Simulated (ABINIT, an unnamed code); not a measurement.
# Al3BC (P6_3/mmc): Bethe-Salpeter spectra with ABINIT, part 3 of 3

Wanted: excitons and ε₂ of Al3BC (P6_3/mmc).

ABINIT 10.8.3 and the unnamed code; PBEsol and many-body steps on it, plane waves. Known limits of the many-body steps: not at the basis limit; coarse k mesh; bindings not settled in the k mesh.

So far. Step 12 (Empty states on the mesh, 6×6×2 mesh, 38 bands): On this mesh the gap is 0.577 eV.

## Step 13: Denser, shifted k mesh (6×6×2)

This step: Bethe-Salpeter equation on PBEsol with a scissors shift, plane waves, norm-conserving pseudopotentials.

run.abi

```
acell 3*1.0 Angstrom
rprim 
  3.481176662135 0.000000000017 0.000000000000
  -1.740588331082 3.014787424462 0.000000000000
  0.000000000000 0.000000000000 11.468372060000
ntypat 3
znucl 13 5 6
natom 10
typat 1 1 1 1 1 1 2 2 3 3
xred 
  0.666666666667 0.333333333333 0.924244960000
  0.333333333333 0.666666666667 0.075755040000
  0.333333333333 0.666666666667 0.424244960000
  0.666666666667 0.333333333333 0.575755040000
  0.000000000000 0.000000000000 0.750000000000
  0.000000000000 0.000000000000 0.250000000000
  0.000000000000 0.000000000000 0.000000000000
  0.000000000000 0.000000000000 0.500000000000
  0.333333333333 0.666666666667 0.250000000000
  0.666666666667 0.333333333333 0.750000000000
pp_dirpath "pseudos"
pseudos "Al.upf, B.upf, C.upf"
ecut 37
ngkpt 6 6 2
nshiftk 1
shiftk 0.11 0.21 0.31
kptopt 3
chksymbreak 0
istwfk *1
occopt 1
irdwfk 1
optdriver 99
bs_calctype 1
mbpt_sciss 0.343 eV
bs_loband 7
nband 25
bs_exchange_term 1
bs_coulomb_term 21
bs_coupling 0
bs_algorithm 2
bs_freq_mesh 0 8 0.05 eV
zcut 0.15 eV
ecuteps 3
ecutwfn 18.5
inclvkb 2
mdf_epsinf 11.81
irdden 1
bs_haydock_niter 300
bs_haydock_tol -0.02 0
indata_prefix "in"
outdata_prefix "out"
tmpdata_prefix "tmp"
```

The run is started by

```
$ OMP_NUM_THREADS=1 mpirun -n 4 abinit run.abi > log
```

Numbers of over 12 decimals in the logs are rounded to 6 here.

Output:

```text
.Version 10.8.3 of ABINIT. v10.8.2 released Aug 2026.

 Symmetries : space group P6_3/m m c (#194); Bravais hP (primitive hexag.)
[... echo of the input left out ...]
== DATASET  1 ==================================================================
-   mpi_nproc: 4, omp_nthreads: 1 (-1 if OMP is not activated)

--- !DatasetInfo
iteration_state: {dtset: 1, }
dimensions: {natom: 10, nkpt: 72, mband: 25, nsppol: 1, nspinor: 1, nspden: 1, mpw: 3121, }
cutoff_energies: {ecut:  18.5, pawecutdg:  -1.0, }
[...]
0.0500  11.6232   0.0114  10.7789   0.0085  11.6731   0.0111
   0.1000  11.6288   0.0228  10.7831   0.0170  11.6786   0.0223
[...]
0.4000  11.7433   0.0939  10.8683   0.0694  11.7907   0.0918
   0.4500  11.7764   0.1065  10.8928   0.0786  11.8230   0.1041

== END DATASET(S) ==============================================================
================================================================================

 -outvars: echo values of variables after computation  --------
           etotal      0.0000000000E+00
            nband          25
             nkpt          72
          spgroup         194
 [... the other variables as echoed above ...]

 Calculation completed.
```

This step gave:

| Quantity | Value |
| --- | --- |
| direct gap of the transition levels | 2.283 eV |
| transitions in the window | 6480 |
| Coulomb term of one mesh cell | 0.1686 eV |

Mean over the three Cartesian directions of q; broadening 0.15 eV; transition window only. Limits: finite bands, cutoff and mesh; exciton not shown settled in the k mesh. Table of ε₂ by photon energy; read off at these points:

```csv
photon energy (eV),BSE,no electron-hole interaction,"Kohn-Sham, no shift"
0.00,0,0,0
0.20,0.0456,0.0346,0.0465
0.40,0.0933,0.0705,0.0954
0.60,0.146,0.109,0.149
0.80,0.205,0.152,0.212
1.00,0.277,0.203,0.288
1.20,0.368,0.264,0.388
1.40,0.491,0.342,0.528
1.60,0.670,0.448,0.751
1.80,0.967,0.603,1.19
2.00,1.58,0.863,2.28
2.20,3.17,1.42,3.82
2.40,5.47,2.73,8.16
2.60,11.6,4.64,9.88
2.80,11.8,9.39,10.1
3.00,12.3,9.92,11.8
3.20,14.3,10.6,14.1
3.40,16.5,12.5,13.6
3.60,16.2,14.0,16.8
3.80,20.1,14.2,19.3
4.00,21.8,17.7,20.0
4.05,21.9,18.4,20.1
4.20,21.7,19.7,19.6
4.40,20.2,20.1,17.5
4.60,16.9,19.2,14.5
4.80,14.4,16.3,14.2
5.00,14.0,14.3,14.4
5.20,13.7,14.3,14.5
5.40,13.2,14.4,14.0
5.60,11.3,14.7,12.2
5.80,9.60,13.5,11.3
6.00,9.02,11.9,10.8
6.20,8.61,11.2,10.0
6.40,7.99,10.5,9.16
6.60,7.42,9.85,8.36
6.80,6.84,8.90,7.89
7.00,6.29,8.21,6.83
7.20,5.34,7.67,5.67
7.40,4.44,6.45,4.76
7.60,3.83,5.42,4.40
7.80,3.65,4.59,3.85
```

## Step 14: Window without empty bands

Changes to run.abi since step 13:

```diff
@@ -23,6 +23,6 @@
 ecut 37
-ngkpt 6 6 2
+ngkpt 3 3 1
 nshiftk 1
-shiftk 0.11 0.21 0.31
-kptopt 3
+shiftk 0 0 0
+kptopt 1
 chksymbreak 0
@@ -34,17 +34,14 @@
 mbpt_sciss 0.343 eV
-bs_loband 7
-nband 25
+bs_loband 12
+nband 16
 bs_exchange_term 1
-bs_coulomb_term 21
+bs_coulomb_term 11
 bs_coupling 0
-bs_algorithm 2
-bs_freq_mesh 0 8 0.05 eV
+bs_algorithm 1
+bs_freq_mesh 0 5 0.05 eV
 zcut 0.15 eV
-ecuteps 3
+ecuteps 3.6
 ecutwfn 18.5
 inclvkb 2
-mdf_epsinf 11.81
-irdden 1
-bs_haydock_niter 300
-bs_haydock_tol -0.02 0
+irdscr 1
 indata_prefix "in"
```

Output:

```text
.Version 10.8.3 of ABINIT. v10.8.2 released Aug 2026.

 Symmetries : space group P6_3/m m c (#194); Bravais hP (primitive hexag.)
================================================================================
 Values of the parameters that define the memory need of the present run
     intxc =       0    ionmov =       0      iscf =       7    lmnmax =       6
     lnmax =       6     mgfft =      90  mpssoang =       3    mqgrid =    4197
     natom =      10  nloc_mem =       1    nspden =       1   nspinor =       1
    nsppol =       1      nsym =      24    n1xccc =    2501    ntypat =       3
    occopt =       1   xclevel =       2
-    mband =          16        mffmem =           1         mkmem =           1
       mpw =        3097          nfft =       65610          nkpt =           3
================================================================================
  Rough estimation (10% accuracy) of disk space for files :
================================================================================

--------------------------------------------------------------------------------
------------- Echo of variables that govern the present computation ------------
--------------------------------------------------------------------------------
 -outvars: echo values of preprocessed input variables --------
            acell      1.8897261259E+00  1.8897261259E+00  1.8897261259E+00 Bohr

     bs_algorithm           1
     bs_freq_mesh      0.00000000E+00  1.83746611E-01  1.83746611E-03 Hartree
        bs_loband          12
      chksymbreak           0
             ecut      1.85000000E+01 Hartree
          ecuteps      3.60000000E+00 Hartree
          ecutwfn      1.85000000E+01 Hartree
-          fftalg         312
           irdscr           1
[...]
nproj     2     2     0
  pspatm : epsatm=    3.20154509
         --- l  ekb(1:nproj) -->
[...]
pspatm: atomic psp has been read  and splines computed

- C Generated using ONCVPSP code by D. R. Hamann
-  6.00000   4.00000  180301                  znucl, zion, pspdat
12 -116133 1 -1 1248                          pspcod,pspxc,lmax,lloc,mmax
     nproj     2     2     0
  pspatm : epsatm=    4.34909242
         --- l  ekb(1:nproj) -->
             0    6.468939    0.390031
             1   -4.179695   -0.878453
 pspatm: atomic psp has been read  and splines computed

   6.14778627E+02                                ecore*ucvol(ha*bohr**3)
--------------------------------------------------------------------------------

 ==== K-mesh for the wavefunctions ====
 Number of points in the irreducible wedge :     3
 Reduced coordinates and weights :

     1)     0.00000000E+00  0.00000000E+00  0.00000000E+00       0.11111
     2)     3.33333333E-01  0.00000000E+00  0.00000000E+00       0.66667
     3)     3.33333333E-01  3.33333333E-01  0.00000000E+00       0.22222

 Together with 24 symmetry operations and time-reversal symmetry
 yields     9 points in the full Brillouin Zone.

 ==== Q-mesh for the screening function ====
 Number of points in the irreducible wedge :     3
 Reduced coordinates and weights :

     1)     0.00000000E+00  0.00000000E+00  0.00000000E+00       0.11111
     2)     3.33333333E-01  0.00000000E+00  0.00000000E+00       0.66667
     3)     3.33333333E-01  3.33333333E-01  0.00000000E+00       0.22222

 Together with 24 symmetry operations and time-reversal symmetry
 yields     9 points in the full Brillouin Zone.

--- !ERROR
message: |
    BSp%nbnds cannot be smaller than homo
    while BSp%nbnds = 16 and Dtset%nelect =    32.00

--- !ERROR
message: |
    BSp%nbnds cannot be smaller than homo
    while BSp%nbnds = 16 and Dtset%nelect =    32.00

--- from the log ---
#8  0xb32efd5b206f in ???
#9  0xffffffffffffffff in ???
#7  0x5fd1cffa6657 in __libc_start_main_impl
#8  0xbd7455ed206f in ???
#9  0xffffffffffffffff in ???
    BSp%nbnds cannot be smaller than homo
    while BSp%nbnds = 16 and Dtset%nelect =    32.00
```

The run stopped with an error.

The program's words: #7  0x5fd1cffa6657 in __libc_start_main_impl BSp%nbnds cannot be smaller than homo while BSp%nbnds = 16 and Dtset%nelect =    32.00

The fault put into this input: window without empty bands.

## Step 15: The runs together

```csv
run,mesh,transitions,broadening (eV),direct gap (eV),lowest state (eV),binding (eV),mesh cell's term (eV),tallest peak (eV),height
excitons,3×3×1,1089,0.15,1.953,1.765,0.188,0.223,3.85,66.3
triplet (no exchange term),3×3×1,405,0.15,1.953,1.744,0.209,0.223,-,-
beyond Tamm-Dancoff,3×3×1,405,0.15,1.953,1.770,0.183,0.223,3.85,58.0
model screening,3×3×1,1089,0.15,1.953,-,-,0.337,3.75,62.7
"denser, shifted k mesh (6×6×2)",6×6×2,6480,0.15,2.283,-,-,0.169,4.05,21.9
"denser, shifted k mesh (6×6×2)",6×6×2,6480,0.15,2.283,-,-,0.169,4.05,21.9
```

## Step 16: Results

- excitons: lowest state 1.765 eV (not settled in the k mesh)
- triplet (no exchange term): lowest state 1.744 eV (not settled in the k mesh)
- beyond Tamm-Dancoff: lowest state 1.770 eV (not settled in the k mesh)
- model screening: tallest peak 3.8 eV
- denser, shifted k mesh (6×6×2): tallest peak 4.0 eV
- denser, shifted k mesh (6×6×2): tallest peak 4.0 eV

What this shows: On the 3×3×1 mesh the lowest exciton lies at 1.765 eV, 0.188 eV below the direct gap; one cell of the mesh carries a screened Coulomb term of 0.22 eV by a cubic estimate, rough for this lattice, so this binding is not shown settled. Triplet (no exchange term), against «excitons (3×3×1)»: the lowest state moves by −0.020 eV (keys changed: bs_loband, nband, bs_exchange_term and bs_freq_mesh). Triplets are dark. Beyond Tamm-Dancoff, against «excitons (3×3×1)»: the lowest state stays within 0.01 eV (keys changed: bs_loband, nband, bs_coupling and bs_freq_mesh). Model screening, against «excitons (3×3×1)»: the tallest peak goes from 3.85 eV to 3.75 eV (keys changed: bs_coulomb_term, bs_algorithm, irdscr, mdf_epsinf, irdden, bs_haydock_niter and bs_haydock_tol). Denser, shifted k mesh (6×6×2), against «model screening (3×3×1)»: the tallest peak goes from 3.75 eV to 4.05 eV (keys changed: ngkpt, shiftk, kptopt, bs_loband, nband, ecuteps and the band window). Denser, shifted k mesh (6×6×2), against «denser, shifted k mesh (6×6×2)»: the tallest peak stays. For «beyond Tamm-Dancoff» the program prints the energy to 0.01 eV alone, so further digits and smaller shifts mean nothing. A rigid shift treats all transitions alike. In the G0W0 table the openings from the upper filled bands to the empty bands at the same k run from +0.40 to +0.48 eV (median +0.43), where the shift is +0.34 eV, so peaks stand off by such differences. Lines within a few meV of each other can be one level split by numerical noise, or distinct levels. Screening is static and electronic alone, and only transitions inside the band window count. The 3×3×1 mesh is coarse for this cell, which bears on the long-range parts of exchange and screening.

[Paths, hosts, dates, memory and timing lines, banners, echoed tables and standing remarks are left out of the program output.]

[Logs are printed without paths, hosts, clocks, repeated set-up lines and the standing remarks that a program may print on its own settings, such as how far it seeks lower states.]

[Runs of the session that timed out or met a known fault of the program may be left out.]

[Hosts, paths, dates, database ids (printed as entryN), source tags and the programs' standing remarks are cut or masked in the printed files.]

[G0W0 gaps are taken among the corrected bands and points alone; a level outside them can change the order at an edge.]

[Where the unnamed code stands beside ABINIT at settings called matched, ABINIT's density can come from a denser mesh and the files from another edition; pairs whose starting gaps differed by over 0.03 eV were left out, so agreement reads better than it is.]
